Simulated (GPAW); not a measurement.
## GaN: accuracy against cost in an optics calculation

Aim: the local-field cutoff that the static response and the spectrum of GaN need.

Method: DFT, PBE, plane-wave PAW (GPAW data sets), scalar-relativistic, RPA, optical limit, in GPAW 26.7.0.

The database entry behind the starting cell differs from later determinations by our own check (about 0.3 % short, ideal inner coordinate), so it need not match the best structure at ambient conditions.

**1. The structure**

The structure is hexagonal, space group P6_3mc (No. 186). The conventional cell has a = 3.180 Å, b = 3.180 Å, c = 5.166 Å, α = 90.00°, β = 90.00°, γ = 120.00°. Ga has 4 N at 1.94 to 1.95 Å nearest. Nearest to N lie 4 Ga at 1.94 to 1.95 Å. Farther neighbours and most contacts between anions are not listed.

**2. Ground state**

First the ground state: is it a metal or has it a gap?

File gs.py:

```python
from ase import Atoms
from ase.dft.bandgap import bandgap
from gpaw import GPAW, PW, FermiDirac

atoms = Atoms(['Ga', 'Ga', 'N', 'N'],
              cell=[[3.179999999980, 0.000000000000, 0.000000000000],
                    [-1.589999999990, 2.753960784017, 0.000000000000],
                    [0.000000000000, 0.000000000000, 5.166000000000]],
              scaled_positions=[[0.666666666667, 0.333333333333, 0.500000000000],
                                [0.333333333333, 0.666666666667, 0.000000000000],
                                [0.666666666667, 0.333333333333, 0.875000000000],
                                [0.333333333333, 0.666666666667, 0.375000000000]],
              pbc=[True, True, True])
atoms.calc = GPAW(mode=PW(550), xc='PBE', kpts={'size': (9, 9, 5), 'gamma': True},
                  occupations=FermiDirac(0.05), maxiter=150, txt='gs.txt')
print('energy (eV)', atoms.get_potential_energy())
print('Fermi level (eV)', atoms.calc.get_fermi_level())
print('valence electrons', atoms.calc.get_number_of_electrons())
print('gap (eV)', bandgap(atoms.calc, output=None)[0])
print('direct gap (eV)', bandgap(atoms.calc, direct=True, output=None)[0])
atoms.calc.write('gs.gpw')
```

Command:

```sh
$ OMP_NUM_THREADS=1 python gs.py
```

Numbers of over 12 decimals in the logs are rounded to 6 here.

Output:

```text
__  _  _
 | _ |_)|_||  |
 |__||  | ||/\| - 26.7.0

Versions:
  Python: 3.12.14
  ASE:    3.29.0
  Numpy:  2.5.5
  Scipy:  1.18.1
  Libxc:  7.0.0

Input parameters:
  mode=PW(ecut=550.0),
  kpts=MonkhorstPack(size=(9, 9, 5), gamma=True),
  maxiter=150,
  occupations=Occupations(name='fermi-dirac', width=0.05, fixmagmom=False),
  xc=XC(name='PBE')

Diagonalizing LCAO Hamiltonian
Converting LCAO to pw mode

           N

[...]
|          1 |        -7.098 |     2.000 |
|          2 |        -0.529 |     2.000 |
[...]
|         12 |        16.574 |     0.000 |
|         13 |        17.514 |     0.000 |

Gap: 2.021 eV
Transition (v -> c):
  (s=0, k=0, n=7, [0.00, 0.00, 0.00]) -> (s=0, k=0, n=8, [0.00, 0.00, 0.00])
No difference between direct/indirect transitions

--- standard output ---
energy (eV) -23.502563
Fermi level (eV) 7.513417
valence electrons 16.0
gap (eV) 2.021317
direct gap (eV) 2.021317
[key lines of the parts left out:]
Converged in 8 steps
Free energy:     -23.502563
dipole moment: (-0.000023, -0.000040, -11.573269)  # |e|*Ang
```

The job ended after 17 s (1 thread of Arm Neoverse V1, shared host; peak memory 0.16 GiB).

There is a gap, 2.02 eV on this mesh (points off the mesh can give less), so no carriers' term is needed.

**3. Bands for the response**

At the fixed density, many empty bands are solved on the mesh of the response, since the spectrum sums over them.

File nscf.py:

```python
from ase.dft.bandgap import bandgap
from gpaw import GPAW, FermiDirac

calc = GPAW('gs.gpw').fixed_density(kpts={'size': (12, 12, 7), 'gamma': True}, nbands=41, convergence={'bands': 35},
                                    occupations=FermiDirac(0.001), txt='nscf.txt')
print('gap (eV)', bandgap(calc, output=None)[0])
print('direct gap (eV)', bandgap(calc, direct=True, output=None)[0])
print('top band over the Fermi level (eV)', min(calc.get_eigenvalues(kpt=k)[34] for k in range(len(calc.get_ibz_k_points()))) - calc.get_fermi_level())
calc.write('full.gpw', mode='all')
```

Command:

```sh
$ OMP_NUM_THREADS=1 python nscf.py
```

Output:

```text
Diagonalizing LCAO Hamiltonian
Converting LCAO to pw mode
convergence criteria:
- Maximum integral of absolute [eigenst]ate change: 4e-08 eV^2 / valence electron
maximum number of iterations: 150

SCF iterations
|iter     |      energy | eigst |  dens |
|iter:   1||             | +3.47 |       |
|iter:   2||             | +1.86 |       |
|iter:   3||             | +0.79 |       |
[...]
|iter:   9||             | -5.97 |       |
|iter:  10||             | -6.93 |       |
|iter:  11||             | -7.70c|       |
SCF steps: 11
  __  _  _
 | _ |_)|_||  |
 |__||  | ||/\| - 26.7.0

Versions:
  Python: 3.12.14
  ASE:    3.29.0
  Numpy:  2.5.5
  Scipy:  1.18.1
  Libxc:  7.0.0

Input parameters:
  mode=PW(ecut=550.0),
  convergence={'bands': 35},
  gpts=array([18, 18, 28]),
  kpts=MonkhorstPack(size=(12, 12, 7), gamma=True),
  maxiter=150,
  nbands=41,
  occupations=Occupations(name='fermi-dirac', width=0.001, fixmagmom=False),
  parallel={},
  xc=XC(name='PBE')

--- standard output ---
gap (eV) 2.021317
direct gap (eV) 2.021317
top band over the Fermi level (eV) 29.856967
```

Elapsed: 2.1 min, on 1 thread; peak memory 0.28 GiB.

**4. Dielectric function, RPA**

Transitions between filled and empty bands, summed over the zone, give the optical response, so mesh, band count and broadening shape it.

The induced potential is part of this response.

File df.py:

```python
from gpaw.response.df import DielectricFunction

df = DielectricFunction('full.gpw', frequencies={'type': 'nonlinear', 'domega0': 0.03, 'omega2': 8},
                        ecut=70,
                        eta=0.12,
                        nbands=35,
                        txt='df.txt')
for direction in ['x', 'z']:
    df.get_dielectric_function(xc='RPA', direction=direction, filename=f'df_{direction}.csv')
```

Command:

```sh
$ OMP_NUM_THREADS=1 python df.py
```

Output:

```text
Using integrator: PointIntegrator
NonLinearFrequencyDescriptor(from 0.000 to 49.084 eV, 463 points)
Nonperiodic BCs:  [False False False]
Using integrator: PointIntegrator
NonLinearFrequencyDescriptor(from 0.000 to 49.084 eV, 463 points)
Nonperiodic BCs:  [False False False]

Calculating chi0 body with:
    Ground state adapter containing:
    Number of spins: 1
    Number of kpoints: 1008
    Number of irreducible kpoints: 112
    Number of completely occupied states: 8
    Number of partially occupied states: 8

    Linear response parametrization:
    q_c: [0.0, 0.0, 0.0]
[...]
Calculating chi0 optical extensions with:
    Ground state adapter containing:
    Number of spins: 1
    Number of kpoints: 1008
    Number of irreducible kpoints: 112
    Number of completely occupied states: 8
    Number of partially occupied states: 8

    Linear response parametrization:
    Number of frequency points: 463
    Planewave cutoff: 70.0
    Number of bands: 35
    Number of planewaves: 55
    Broadening (eta): 0.12
Integrating chi0 head and wings.

Symmetries of q_c:
    Direct symmetries (Uq -> q): 6
    Indirect symmetries (TUq -> q): 6
In total 12 allowed symmetries.

112 groups of equivalent kpoints. 88.888889% reduction.

Integral kind: spectral function wings
```

Run time: 15 s. Hardware: 1 thread; peak memory 0.27 GiB.

The Im ε has structure finer than the step of the table below, so its rows give means over 0.5 eV, whole bins alone (the curve runs from 0 to 14.0 eV). Peaks (eV: height): E ∥ x 2.66: 1.76, 3.14: 1.93, 4.02: 2.40, 6.39: 6.85, 8.09: 7.37, 11.79: 5.45; E ∥ z 3.94: 2.90, 4.93: 3.76, 5.97: 10.2, 6.76: 8.73, 8.21: 6.94, 9.82: 4.28, 11.79: 7.27.

Values under the direct gap are tails of Lorentzian lines. The Im ε by photon energy; means over each step:

```
photon energy (eV)   E ∥ x   E ∥ z
               0.5  0.0177  0.0183
               1.0  0.0420  0.0427
               1.5   0.105  0.0976
               2.0   0.509   0.509
               2.5   0.998   0.932
               3.0    1.35    1.39
               3.5    1.28    1.52
               4.0    2.02    2.34
               4.5    1.49    1.56
               5.0    2.83    3.30
               5.5    3.99    3.77
               6.0    6.03    8.74
               6.5    6.65    7.21
               7.0    6.50    7.26
               7.5    5.99    6.29
               8.0    6.97    6.08
               8.5    5.49    4.60
               9.0    5.35    3.08
               9.5    4.63    3.85
              10.0    3.97    3.76
              10.5    3.84    3.58
              11.0    4.24    5.90
              11.5    4.99    6.45
              12.0    5.05    5.63
              12.5    4.06    3.99
              13.0    3.14    2.29
              13.5    2.46    2.12
```

**5. Local-field cutoff**

This series holds local fields. The dielectric matrix grows with this cutoff, and its cost grows faster.

File df.py:

```python
from gpaw.response.df import DielectricFunction

df = DielectricFunction('full.gpw', frequencies={'type': 'nonlinear', 'domega0': 0.03, 'omega2': 8},
                        ecut=15,
                        eta=0.12,
                        nbands=35,
                        txt='df.txt')
for direction in ['x']:
    df.get_dielectric_function(xc='RPA', direction=direction, filename=f'df_{direction}.csv')
```

The other runs of the series differ from it in this setting alone.

```
local-field cutoff  electronic dielectric constant ε∞ along x  against the last (%)  main peak (eV)  curve against the last (%)     time  memory (GiB)
             15 eV                                      5.714                 +7.64            8.10                        15.1  2.3 min          0.21
             25 eV                                      5.601                 +5.53            8.10                         9.8  2.3 min          0.21
             35 eV                                      5.515                 +3.89            8.10                         6.7  2.3 min          0.21
             70 eV                                      5.447                 +2.62            8.11                         4.0  2.3 min          0.27
             90 eV                                      5.332                 +0.45            8.12                         0.7  2.4 min           0.4
            110 eV                                      5.316                 +0.15            8.12                         0.3  2.4 min          0.47
            140 eV                                      5.308                 +0.00            8.12                         0.0  2.5 min          0.74
```

The curve's departure is the area between Im ε of a run and of the last, over the area under the last, as far as both reach. Times are for 1 thread of Arm Neoverse V1, shared host, the bands' step included.

The runs together. The Im ε by photon energy; read off at these points:

```csv
photon energy (eV),15 eV,70 eV,140 eV
0.000,0,0,0
0.250,0.00871,0.00845,0.00788
0.500,0.0180,0.0175,0.0163
0.750,0.0287,0.0279,0.0260
1.000,0.0421,0.0410,0.0383
1.250,0.0614,0.0601,0.0560
1.500,0.0963,0.0947,0.0884
1.750,0.200,0.198,0.186
2.000,0.773,0.774,0.730
2.250,0.398,0.395,0.369
2.500,0.920,0.909,0.837
2.750,1.25,1.26,1.17
3.000,1.24,1.22,1.11
3.250,1.61,1.64,1.49
3.500,1.12,1.12,1.01
3.750,1.58,1.55,1.38
4.000,2.34,2.33,2.07
4.250,1.53,1.55,1.41
4.500,1.24,1.21,1.05
4.750,2.53,2.44,2.08
5.000,3.21,3.18,2.82
5.250,2.67,2.58,2.26
5.500,4.18,3.95,3.38
5.750,5.31,5.10,4.47
6.000,6.85,6.58,5.96
6.250,6.28,6.07,5.58
6.500,6.93,6.74,6.46
6.750,6.80,6.49,6.33
7.000,6.57,6.21,6.09
7.210,7.19,6.81,6.72
7.250,7.12,6.76,6.72
7.500,5.93,5.48,5.59
7.750,7.34,6.51,6.59
8.000,7.79,6.98,7.03
8.087,8.19,7.37,7.47
8.147,8.06,7.33,7.52
8.250,7.00,6.45,6.72
8.500,5.85,5.20,5.40
8.750,6.50,5.60,5.73
8.831,6.60,5.72,5.85
9.000,6.16,5.27,5.33
9.250,5.91,4.95,5.07
9.500,5.71,4.63,4.69
9.750,5.23,4.29,4.38
10.000,4.89,3.94,4.09
10.250,4.78,3.66,3.72
10.500,5.17,4.00,4.09
10.750,5.21,3.80,3.90
11.000,6.07,4.27,4.36
11.250,6.33,4.62,4.67
11.328,6.48,4.87,4.92
11.500,6.21,4.92,4.99
11.750,6.19,5.39,5.43
11.788,6.05,5.45,5.48
12.000,5.01,5.08,5.09
12.250,3.96,4.46,4.48
12.500,3.48,4.15,4.18
12.750,2.98,3.60,3.63
13.000,2.47,3.06,3.09
13.250,2.28,2.75,2.78
13.500,2.06,2.43,2.46
13.750,1.94,2.27,2.29
```

From 90 eV on, the result stays within 1 % of the last run, at 97 % of its time. The whole curve is within 5 % from 70 eV on.

**6. Outcome**

```json
{"local-field cutoff": "90 eV (5.332, 2.4 min)"}
```

What this shows: Settings that hold the static response within 1 %: local-field cutoff: 90 eV. The cheapest run is off by 7.6 %. For the whole curve within 5 %: local-field cutoff: 70 eV. The other settings weren't varied here. Convergence concerns the numerics only. Excitons and phonon-assisted transitions are missing; PBE gaps are as a rule too small, which pulls the onset down and ε∞ up. The sum runs over mesh points, so small or evenly spaced maxima can still be ripples of the mesh.

[Machine, clock and banner lines and Python warnings are left out of the logs.]

[Logs are printed without paths, hosts, clocks, repeated set-up lines and the standing remarks that a program may print on its own settings, such as how far it seeks lower states.]

[Hosts, paths, dates, database ids (printed as entryN), source tags and the programs' standing remarks are cut or masked in the printed files.]
